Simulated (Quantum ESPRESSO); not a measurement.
# InP: electronic free energy of the static lattice less the lowest against volume, fitted and tested on a withheld row

The database entry behind the starting cell differs from later determinations by our own check (0.1 to 0.3 % short, probably kX units), so it need not match the best structure at ambient conditions.

System: InP, 1 In and 1 P in the cell, space group F-43m. From the study “InP (F-43m): a mode Grüneisen parameter, worked out”.

Method: DFT PBE, scalar-relativistic, plane waves, PseudoDojo norm-conserving pseudopotentials (Quantum ESPRESSO 7.5). Settings shared by all rows: cutoff 77 Ry, 8×8×8 k-mesh, fixed occupations, SCF threshold 1.00e-12 Ry.

Each row is one run; the cell is scaled evenly and the fractional positions agree within 0.0002.

The table, with one value held back (times on 4 MPI ranks of Arm Neoverse V2, shared host):

| volume (Å³/atom) | electronic free energy of the static lattice less the lowest (meV/atom) | time |
| --- | --- | --- |
| 24.889 | 19.94 | 8 s |
| 25.684 | ? | 8.4 s |
| 26.478 | 0.00 | 8.9 s |
| 27.272 | 4.17 | 8.4 s |
| 28.067 | 15.81 | 8.9 s |

**Question.** Choose a law, fit it, and give the withheld electronic free energy of the static lattice less the lowest (volume = 25.684 Å³/atom).

**Law.** Energy against volume follows the Birch–Murnaghan form, which is a polynomial in the Eulerian strain: second order (which fixes B′ at 4), a parabola in t = (V/26.478)^(−2/3) − 1. In symbols, E = c0 + c1 t + c2 t², with electronic free energy of the static lattice less the lowest in meV/atom.

**Fit.** Least squares on 4 rows gives c0 = 0.040652, c1 = 6.7676 and c2 = 11051.5.

| volume (Å³/atom) | t | computed | fit | computed − fit |
| --- | --- | --- | --- | --- |
| 24.889 | 0.042122 | 19.94 | 19.934 | 0.006 |
| 26.478 | 0 | 0.00 | 0.041 | -0.041 |
| 27.272 | -0.019505 | 4.17 | 4.113 | 0.057 |
| 28.067 | -0.038108 | 15.81 | 15.832 | -0.022 |

The slope vanishes at t = -3.06e-4, so the minimum lies at V = 26.478 × (1 + t)^(−3/2) = 26.49 Å³/atom. There B = V d²E/dV² = (4/9)(1 + t)² (d²E/dt²) / V = 59.4 GPa.

**Prediction.** At volume = 25.684 Å³/atom, t = 0.020505, so the law predicts 4.826 meV/atom. The computed value is 4.71 meV/atom, 0.116 below the prediction. The row lies between fitted rows, so this is an interpolation.

[Hosts, paths, dates, database ids (printed as entryN), source tags and the programs' standing remarks are cut or masked in the printed files.]
